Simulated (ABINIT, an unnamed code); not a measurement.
# CsI (Pm-3m): Raman and infrared activity, part 2 of 3

Wanted: vibrational spectra of CsI (Pm-3m) from linear and non-linear response.

ABINIT 10.8.3; DFT LDA, scalar-relativistic, plane waves, PseudoDojo norm-conserving pseudopotentials.

So far. Step 5 (Zone-centre response): The acoustic modes at Γ come out as far as 0.1 cm⁻¹ from zero, where they should vanish, a small numerical error; the Born charges miss their sum rule by 0.0047 e, which is good. The relaxed cell has a = 4.401 Å (conventional setting).

**6. Modes with the sum rule**

anaddb reads the merged derivatives, imposes the acoustic sum rule and charge neutrality, and adds the LO-TO term along chosen directions.

Contents of anaddb.abi:

```
ddb_filepath "gamma_DDB"
output_file "anaddb.abo"
outdata_prefix "anaddb"
asr 1
chneut 1
enunit 2
eivec 1
nph1l 1
qph1l 0.0 0.0 0.0 1.0
dieflag 1
nph2l 3
qph2l 
    1.0 0.0 0.0 0.0
    0.0 0.0 1.0 0.0
    1.0 1.0 1.0 0.0
nlflag 1
ramansr 1
alphon 1
prtmbm 1
```

Contents of mrgddb.in:

```
gamma_DDB
merged
3
dfpt_gammao_DS2_DDB
dfpt_gammao_DS3_DDB
gso_DDB
```

The run is started by

```sh
$ mrgddb < mrgddb.in > mrgddb.log
$ OMP_NUM_THREADS=1 anaddb anaddb.abi > anaddb.log
```

anaddb.abo, the main output file:

```text
[banners, grids, parts of the stress and lines that vanish by symmetry left out]
-outvars_anaddb: echo values of input variables ----------------------

 Flags :
[...]
Dielectric Tensor and Effective Charges
[...]
Effective charge tensors after
[...]
1          1       -0.000000000       -0.000000000       -0.000000000
[...]
1          2       -0.000000000       -0.000000000       -0.000000000
[...]
1          3       -0.000000000       -0.000000000       -0.000000000
[...]
2          1       -0.000000000       -0.000000000       -0.000000000
[...]
2          2       -0.000000000       -0.000000000       -0.000000000
[...]
2          3       -0.000000000       -0.000000000       -0.000000000
[...]
Phonon wavevector (reduced coordinates) :  0.00000  0.00000  0.00000
 Phonon energies in Hartree :
[...]
Phonon energies in meV     :
-  0.000000E+00  0.000000E+00  0.000000E+00  8.484083E+00  8.484083E+00
-  8.484083E+00
 Phonon frequencies in cm-1    :
-  0.000000E+00  0.000000E+00  0.000000E+00  6.842875E+01  6.842875E+01
-  6.842875E+01
 Phonon frequencies in Thz     :
-  0.000000E+00  0.000000E+00  0.000000E+00  2.051442E+00  2.051442E+00
-  2.051442E+00
 Phonon energies in Kelvin  :
-  0.000000E+00  0.000000E+00  0.000000E+00  9.845370E+01  9.845370E+01
-  9.845370E+01
[...]
-  1  0.00000000E+00  0.00000000E+00 -1.45308947E-03
-     0.00000000E+00  0.00000000E+00  0.00000000E+00
-  2  0.00000000E+00  0.00000000E+00 -1.45308773E-03
-     0.00000000E+00  0.00000000E+00  0.00000000E+00
[...]
-  1  0.00000000E+00 -1.45308947E-03  0.00000000E+00
-     0.00000000E+00  0.00000000E+00  0.00000000E+00
-  2  0.00000000E+00 -1.45308773E-03  0.00000000E+00
-     0.00000000E+00  0.00000000E+00  0.00000000E+00
[...]
-  1  1.45308947E-03  0.00000000E+00  0.00000000E+00
-     0.00000000E+00  0.00000000E+00  0.00000000E+00
-  2  1.45308773E-03  0.00000000E+00  0.00000000E+00
-     0.00000000E+00  0.00000000E+00  0.00000000E+00
[...]
-  1  0.00000000E+00  0.00000000E+00  1.41990384E-03
-     0.00000000E+00  0.00000000E+00  0.00000000E+00
-  2  0.00000000E+00  0.00000000E+00 -1.48704892E-03
-     0.00000000E+00  0.00000000E+00  0.00000000E+00
[...]
-  1  0.00000000E+00  1.41990384E-03  0.00000000E+00
-     0.00000000E+00  0.00000000E+00  0.00000000E+00
-  2  0.00000000E+00 -1.48704892E-03  0.00000000E+00
-     0.00000000E+00  0.00000000E+00  0.00000000E+00
[...]
-  1  1.41990384E-03  0.00000000E+00  0.00000000E+00
-     0.00000000E+00  0.00000000E+00  0.00000000E+00
-  2 -1.48704892E-03  0.00000000E+00  0.00000000E+00
-     0.00000000E+00  0.00000000E+00  0.00000000E+00
[...]
-     1         -0.000000    -0.000000    -0.000001     0.000001
-     2         -0.000000    -0.000001     0.000000     0.000001
-     3          0.000001     0.000000     0.000000     0.000001
-     4          0.000000    -0.000000     1.858702     1.858702
-     5         -0.000000     1.858702     0.000000     1.858702
-     6          1.858702    -0.000000    -0.000000     1.858702
[...]
-   1     Real    0.0000E+00  0.0000E+00  0.0000E+00  0.0000E+00  0.0000E+00  0.0000E+00  0.0000E+00
[...]
-   2     Real    0.0000E+00  0.0000E+00  0.0000E+00  0.0000E+00  0.0000E+00  0.0000E+00  0.0000E+00
[...]
-   3     Real    0.0000E+00  0.0000E+00  0.0000E+00  0.0000E+00  0.0000E+00  0.0000E+00  0.0000E+00
[...]
-   4     Real    0.0000E+00  0.0000E+00  1.4605E-05  0.0000E+00  0.0000E+00  0.0000E+00  1.4605E-05
[...]
-   5     Real    0.0000E+00  1.4605E-05  0.0000E+00  0.0000E+00  0.0000E+00  0.0000E+00  1.4605E-05
[...]
-   6     Real    1.4605E-05  0.0000E+00  0.0000E+00  0.0000E+00  0.0000E+00  0.0000E+00  1.4605E-05
[...]
-         0.000000000       0.000000000       0.000000000
-         0.000000000       0.000000000       0.000000000
[...]
Phonon at Gamma, with non-analyticity in the
[...]
Phonon energies in Hartree :
[...]
Phonon energies in meV     :
-  0.000000E+00  0.000000E+00  0.000000E+00  8.484083E+00  8.484083E+00
-  1.165307E+01
 Phonon frequencies in cm-1    :
-  0.000000E+00  0.000000E+00  0.000000E+00  6.842875E+01  6.842875E+01
-  9.398837E+01
 Phonon frequencies in Thz     :
-  0.000000E+00  0.000000E+00  0.000000E+00  2.051442E+00  2.051442E+00
-  2.817700E+00
 Phonon energies in Kelvin  :
-  0.000000E+00  0.000000E+00  0.000000E+00  9.845370E+01  9.845370E+01
-  1.352283E+02
[...]
-  1  0.00000000E+00  0.00000000E+00 -1.45308947E-03
[...]
-  2  0.00000000E+00  0.00000000E+00 -1.45308773E-03
[...]
Phonon at Gamma, with non-analyticity in the
[...]
Phonon energies in Hartree :
[...]
Phonon energies in meV     :
-  0.000000E+00  0.000000E+00  0.000000E+00  8.484083E+00  8.484083E+00
-  1.165307E+01
 Phonon frequencies in cm-1    :
-  0.000000E+00  0.000000E+00  0.000000E+00  6.842875E+01  6.842875E+01
-  9.398837E+01
 Phonon frequencies in Thz     :
-  0.000000E+00  0.000000E+00  0.000000E+00  2.051442E+00  2.051442E+00
-  2.817700E+00
 Phonon energies in Kelvin  :
-  0.000000E+00  0.000000E+00  0.000000E+00  9.845370E+01  9.845370E+01
-  1.352283E+02
[...]
Phonon at Gamma, with non-analyticity in the
[...]
Phonon energies in Hartree :
[...]
Phonon energies in meV     :
-  0.000000E+00  0.000000E+00  0.000000E+00  8.484083E+00  8.484083E+00
-  1.165307E+01
 Phonon frequencies in cm-1    :
-  0.000000E+00  0.000000E+00  0.000000E+00  6.842875E+01  6.842875E+01
-  9.398837E+01
 Phonon frequencies in Thz     :
-  0.000000E+00  0.000000E+00  0.000000E+00  2.051442E+00  2.051442E+00
-  2.817700E+00
 Phonon energies in Kelvin  :
-  0.000000E+00  0.000000E+00  0.000000E+00  9.845370E+01  9.845370E+01
-  1.352283E+02
[...]
-  1  1.43572758E-06 -1.45308229E-03 -4.29070650E-06
[...]
-  2  1.43545391E-06 -1.45308083E-03 -4.29097333E-06
[...]
-  1  1.45308823E-03  1.43229179E-06  1.07541721E-06
[...]
-  2  1.45308677E-03  1.43256197E-06  1.07568781E-06
[...]
-  1  1.45380371E-04  9.23408137E-04 -1.06878851E-03
[...]
-  2 -1.52255187E-04 -9.67074697E-04  1.11932988E-03
[...]
-  1  1.15019527E-03 -7.01000729E-04 -4.49194540E-04
[...]
-  2 -1.20458625E-03  7.34149983E-04  4.70436264E-04
[...]
-         0.000000000       0.000000000       0.000000000
-         0.000000000       0.000000000       0.000000000
[...]
-         0.000000000       0.000000000       0.000000000
-         0.000000000       0.000000000       0.000000000
-         0.000000000       0.000000000       0.000000000
[...]
-         0.000000000       0.000000000       0.000000000
-         0.000000000       0.000000000       0.000000000
-         0.000000000       0.000000000       0.000000000
[...]
Direction                     Dielectric constant
[...]
0.00000   0.00000   1.00000      6.98604997
   1.00000   1.00000   1.00000      6.98604997
-
```

Read from the output:

| Quantity | Value |
| --- | --- |
| mean static dielectric constant | 6.986 |
| highest mode moved by the LO-TO term | 93.99 cm⁻¹ |

No LO-TO term; unit eigenvectors of the mass-weighted matrix, from anaddb's displacements. Modes at Γ, with each element's share of the kinetic energy:

```tsv
mode	frequency (cm⁻¹)	symmetry	Cs %	I %
1	0.0	acoustic	51	49
2	0.0	acoustic	51	49
3	0.0	acoustic	51	49
4	68.4	T1u	49	51
5	68.4	T1u	49	51
6	68.4	T1u	49	51
```

Displacements in mode 4 (68.4 cm⁻¹), the largest set to 1:
```
Cs1  0.00  0.00  0.95
I2   0.00  0.00 -1.00
```

Trace of the oscillator strength, degenerate modes summed. Lines of the infrared spectrum (strongest = 100):

```tsv
position (cm⁻¹)	lines merged	IR intensity, relative
68	3	100
```

Static dielectric tensor (ions relaxed, fixed cell):

```
6.99 0.00 0.00
0.00 6.99 0.00
0.00 0.00 6.99
```

The rule moves no optical mode by more than 0.1 cm⁻¹.

**7. Sum rules set otherwise (asr 0)**

Without the rule the raw error of the acoustic modes shows.

anaddb.abi: that of step 6 with these lines changed.

```diff
@@ -3,4 +3,4 @@
 outdata_prefix "anaddb"
-asr 1
-chneut 1
+asr 0
+chneut 0
 enunit 2
```

mrgddb.in is that of step 6.

anaddb.abo, the main output file:

```text
[banners, grids, parts of the stress and lines that vanish by symmetry left out]
-outvars_anaddb: echo values of input variables ----------------------

 Flags :
[...]
Dielectric Tensor and Effective Charges
[...]
Effective charge tensors after
[...]
1          1       -0.000000000       -0.000000000       -0.000000000
[...]
1          2       -0.000000000       -0.000000000       -0.000000000
[...]
1          3       -0.000000000       -0.000000000       -0.000000000
[...]
2          1       -0.000000000       -0.000000000       -0.000000000
[...]
2          2       -0.000000000       -0.000000000       -0.000000000
[...]
2          3       -0.000000000       -0.000000000       -0.000000000
[...]
Phonon wavevector (reduced coordinates) :  0.00000  0.00000  0.00000
 Phonon energies in Hartree :
[...]
Phonon energies in meV     :
- -1.057202E-02 -1.057195E-02 -1.057176E-02  8.484076E+00  8.484076E+00
-  8.484076E+00
 Phonon frequencies in cm-1    :
- -8.526905E-02 -8.526854E-02 -8.526699E-02  6.842869E+01  6.842869E+01
-  6.842869E+01
 Phonon frequencies in Thz     :
- -2.556302E-03 -2.556286E-03 -2.556240E-03  2.051440E+00  2.051440E+00
-  2.051440E+00
 Phonon energies in Kelvin  :
- -1.226831E-01 -1.226824E-01 -1.226802E-01  9.845362E+01  9.845362E+01
-  9.845362E+01
[...]
-  1  0.00000000E+00  0.00000000E+00  1.45308618E-03
-     0.00000000E+00  0.00000000E+00  0.00000000E+00
-  2  0.00000000E+00  0.00000000E+00  1.45309117E-03
-     0.00000000E+00  0.00000000E+00  0.00000000E+00
[...]
-  1  0.00000000E+00  1.45308618E-03  0.00000000E+00
-     0.00000000E+00  0.00000000E+00  0.00000000E+00
-  2  0.00000000E+00  1.45309117E-03  0.00000000E+00
-     0.00000000E+00  0.00000000E+00  0.00000000E+00
[...]
-  1  1.45308618E-03  0.00000000E+00  0.00000000E+00
-     0.00000000E+00  0.00000000E+00  0.00000000E+00
-  2  1.45309117E-03  0.00000000E+00  0.00000000E+00
-     0.00000000E+00  0.00000000E+00  0.00000000E+00
[...]
-  1  0.00000000E+00  0.00000000E+00  1.41990720E-03
-     0.00000000E+00  0.00000000E+00  0.00000000E+00
-  2  0.00000000E+00  0.00000000E+00 -1.48704556E-03
-     0.00000000E+00  0.00000000E+00  0.00000000E+00
[...]
-  1  0.00000000E+00  1.41990720E-03  0.00000000E+00
-     0.00000000E+00  0.00000000E+00  0.00000000E+00
-  2  0.00000000E+00 -1.48704556E-03  0.00000000E+00
-     0.00000000E+00  0.00000000E+00  0.00000000E+00
[...]
-  1  1.41990720E-03  0.00000000E+00  0.00000000E+00
-     0.00000000E+00  0.00000000E+00  0.00000000E+00
-  2 -1.48704556E-03  0.00000000E+00  0.00000000E+00
-     0.00000000E+00  0.00000000E+00  0.00000000E+00
[...]
-     1          0.000000    -0.000000     0.003343     0.003343
-     2          0.000000     0.003343     0.000000     0.003343
-     3          0.003343     0.000000     0.000000     0.003343
-     4          0.000000     0.000000     1.858625     1.858625
-     5          0.000000     1.858625    -0.000000     1.858625
-     6          1.858625     0.000000     0.000000     1.858625
[...]
-   1     Real    0.0000E+00  0.0000E+00  4.7185E-11  0.0000E+00  0.0000E+00  0.0000E+00  4.7185E-11
[...]
-   2     Real    0.0000E+00  4.7185E-11  0.0000E+00  0.0000E+00  0.0000E+00  0.0000E+00  4.7185E-11
[...]
-   3     Real    4.7185E-11  0.0000E+00  0.0000E+00  0.0000E+00  0.0000E+00  0.0000E+00  4.7185E-11
[...]
-   4     Real    0.0000E+00  0.0000E+00  1.4604E-05  0.0000E+00  0.0000E+00  0.0000E+00  1.4604E-05
[...]
-   5     Real    0.0000E+00  1.4604E-05  0.0000E+00  0.0000E+00  0.0000E+00  0.0000E+00  1.4604E-05
[...]
-   6     Real    1.4604E-05  0.0000E+00  0.0000E+00  0.0000E+00  0.0000E+00  0.0000E+00  1.4604E-05
[...]
-         0.000000000       0.000000000       0.000000000
-         0.000000000       0.000000000       0.000000000
[...]
Phonon at Gamma, with non-analyticity in the
[...]
Phonon energies in Hartree :
[...]
Phonon energies in meV     :
- -1.057202E-02 -1.057195E-02 -1.572659E-03  8.484076E+00  8.484076E+00
-  1.165284E+01
 Phonon frequencies in cm-1    :
- -8.526905E-02 -8.526854E-02 -1.268435E-02  6.842869E+01  6.842869E+01
-  9.398653E+01
 Phonon frequencies in Thz     :
- -2.556302E-03 -2.556286E-03 -3.802672E-04  2.051440E+00  2.051440E+00
-  2.817645E+00
 Phonon energies in Kelvin  :
- -1.226831E-01 -1.226824E-01 -1.824995E-02  9.845362E+01  9.845362E+01
-  1.352256E+02
[...]
-  1  0.00000000E+00  0.00000000E+00  1.45308618E-03
[...]
-  2  0.00000000E+00  0.00000000E+00  1.45309117E-03
[...]
Phonon at Gamma, with non-analyticity in the
[...]
Phonon energies in Hartree :
[...]
Phonon energies in meV     :
- -1.057195E-02 -1.057176E-02 -1.574380E-03  8.484076E+00  8.484076E+00
-  1.165284E+01
 Phonon frequencies in cm-1    :
- -8.526854E-02 -8.526699E-02 -1.269823E-02  6.842869E+01  6.842869E+01
-  9.398653E+01
 Phonon frequencies in Thz     :
- -2.556286E-03 -2.556240E-03 -3.806833E-04  2.051440E+00  2.051440E+00
-  2.817645E+00
 Phonon energies in Kelvin  :
- -1.226824E-01 -1.226802E-01 -1.826992E-02  9.845362E+01  9.845362E+01
-  1.352256E+02
[...]
Phonon at Gamma, with non-analyticity in the
[...]
Phonon energies in Hartree :
[...]
Phonon energies in meV     :
- -1.057199E-02 -1.057183E-02 -1.573663E-03  8.484076E+00  8.484076E+00
-  1.165284E+01
 Phonon frequencies in cm-1    :
- -8.526881E-02 -8.526757E-02 -1.269245E-02  6.842869E+01  6.842869E+01
-  9.398653E+01
 Phonon frequencies in Thz     :
- -2.556295E-03 -2.556258E-03 -3.805100E-04  2.051440E+00  2.051440E+00
-  2.817645E+00
 Phonon energies in Kelvin  :
- -1.226828E-01 -1.226810E-01 -1.826160E-02  9.845362E+01  9.845362E+01
-  1.352256E+02
[...]
-  1  1.17770686E-03 -7.13198284E-04 -4.64558066E-04
[...]
-  2  1.17771088E-03 -7.13200764E-04 -4.64559691E-04
[...]
-  1  8.38271193E-04  8.38240012E-04  8.38229618E-04
[...]
-  2  8.39691732E-04  8.39660550E-04  8.39650156E-04
[...]
-  1  1.45380855E-04  9.23410239E-04 -1.06879109E-03
[...]
-  2 -1.52254988E-04 -9.67072420E-04  1.11932741E-03
[...]
-  1  1.15019798E-03 -7.01002502E-04 -4.49195475E-04
[...]
-  2 -1.20458350E-03  7.34148439E-04  4.70435064E-04
[...]
-         0.000000000       0.000000000       0.000000000
-         0.000000000       0.000000000       0.000000000
[...]
-         0.000000000       0.000000000       0.000000000
-         0.000000000       0.000000000       0.000000000
-         0.000000000       0.000000000       0.000000000
[...]
-         0.000000000       0.000000000       0.000000000
-         0.000000000       0.000000000       0.000000000
-         0.000000000       0.000000000       0.000000000
[...]
Direction                     Dielectric constant
[...]
0.00000   0.00000   1.00000      6.98578749
   1.00000   1.00000   1.00000      6.98578749
-
```

Zone-centre frequencies as printed; negative means imaginary. Modes:

```tsv
mode	frequency (cm⁻¹)
1	-0.09
2	-0.09
3	-0.09
4	68.43
5	68.43
6	68.43
```

(Continued in part 3 of 3.)

[Host names and launcher messages were left out of these logs when they were recorded.]

[Logs are printed without paths, hosts, clocks, repeated set-up lines and the standing remarks that a program may print on its own settings, such as how far it seeks lower states.]

[Hosts, paths, dates, database ids (printed as entryN), source tags and the programs' standing remarks are cut or masked in the printed files.]
